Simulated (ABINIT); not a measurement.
BAs (F-43m), treated twice.

The structure is cubic, space group F-43m (No. 216). The conventional cell has a = 4.777 Å, b = 4.777 Å, c = 4.777 Å, α = 90.00°, β = 90.00°, γ = 90.00°. Nearest to B lie 4 As at 2.07 Å. Nearest to As lie 4 B at 2.07 Å. Farther neighbours are not listed.

```cif
data_structure
_symmetry_space_group_name_H-M 'P 1'
_symmetry_Int_Tables_number 1
_cell_length_a 3.3778
_cell_length_b 3.3778
_cell_length_c 3.3778
_cell_angle_alpha 60.000
_cell_angle_beta 60.000
_cell_angle_gamma 60.000
_cell_volume 27.25
loop_
_atom_site_label
_atom_site_type_symbol
_atom_site_fract_x
_atom_site_fract_y
_atom_site_fract_z
_atom_site_occupancy
B1 B 0.00000 0.00000 0.00000 1
As2 As 0.25000 0.25000 0.25000 1
```

The cell and positions come from the Crystallography Open Database and are kept as given unless a step says otherwise.

The first (ABINIT, G0W0 on PBE, norm-conserving files, 6×6×6 mesh, 74 bands, screening to 125.2 eV, Godby-Needs plasmon pole) moved the gap on the mesh from 1.29 eV to 1.80 eV.

Question: What gap does the second give (ABINIT, G0W0 on PBE, norm-conserving files, 6×6×6 mesh, 354 bands, screening to 390.5 eV, Godby-Needs plasmon pole)?

1.95 eV, that is +0.15 eV from the first. More bands and a higher cutoff deepen the correlation part, unequally for the two edges.

A denser mesh or path gives a starting gap of 1.21 eV: the GW mesh misses a band edge, so its gaps are not the fundamental one.

The many-body steps are scalar-relativistic: spin-orbit coupling is not in them.

Measured cost of this study's runs, whether or not they are used above (ABINIT, PBE, BAs, 2 atoms, cutoff 44 Ha), all on 4 MPI ranks of Arm Neoverse V1, shared host:

| run | k-mesh | bands | screening cutoff | frequencies | wall time |
| --- | --- | --- | --- | --- | --- |
| SCF | 8×8×8 | – | – | – | 16 s |
| states at fixed density | 6×6×6 | 516 | – | – | 62 s |
| screening | 6×6×6 | 74 | 4.6 Ha | plasmon pole | 54 s |
| G0W0 self-energy | 6×6×6 | 74 | 4.6 Ha | plasmon pole | 8.4 s |
| screening | 6×6×6 | 354 | 14.3 Ha | plasmon pole | 27 min |
| G0W0 self-energy | 6×6×6 | 354 | 14.3 Ha | plasmon pole | 11 min |

Each time is that of one step. Some steps read the files of earlier runs, which need not all be listed here.

[Paths, hosts, dates, memory and timing lines, banners, echoed tables and standing remarks are left out of the program output.]

[Logs are printed without paths, hosts, clocks, repeated set-up lines and the standing remarks that a program may print on its own settings, such as how far it seeks lower states.]

[Runs of the session that timed out or met a known fault of the program may be left out.]

[Hosts, paths, dates, database ids (printed as entryN), source tags and the programs' standing remarks are cut or masked in the printed files.]

[G0W0 gaps are taken among the corrected bands and points alone; a level outside them can change the order at an edge.]

[Where the unnamed code stands beside ABINIT at settings called matched, ABINIT's density can come from a denser mesh and the files from another edition; pairs whose starting gaps differed by over 0.03 eV were left out, so agreement reads better than it is.]
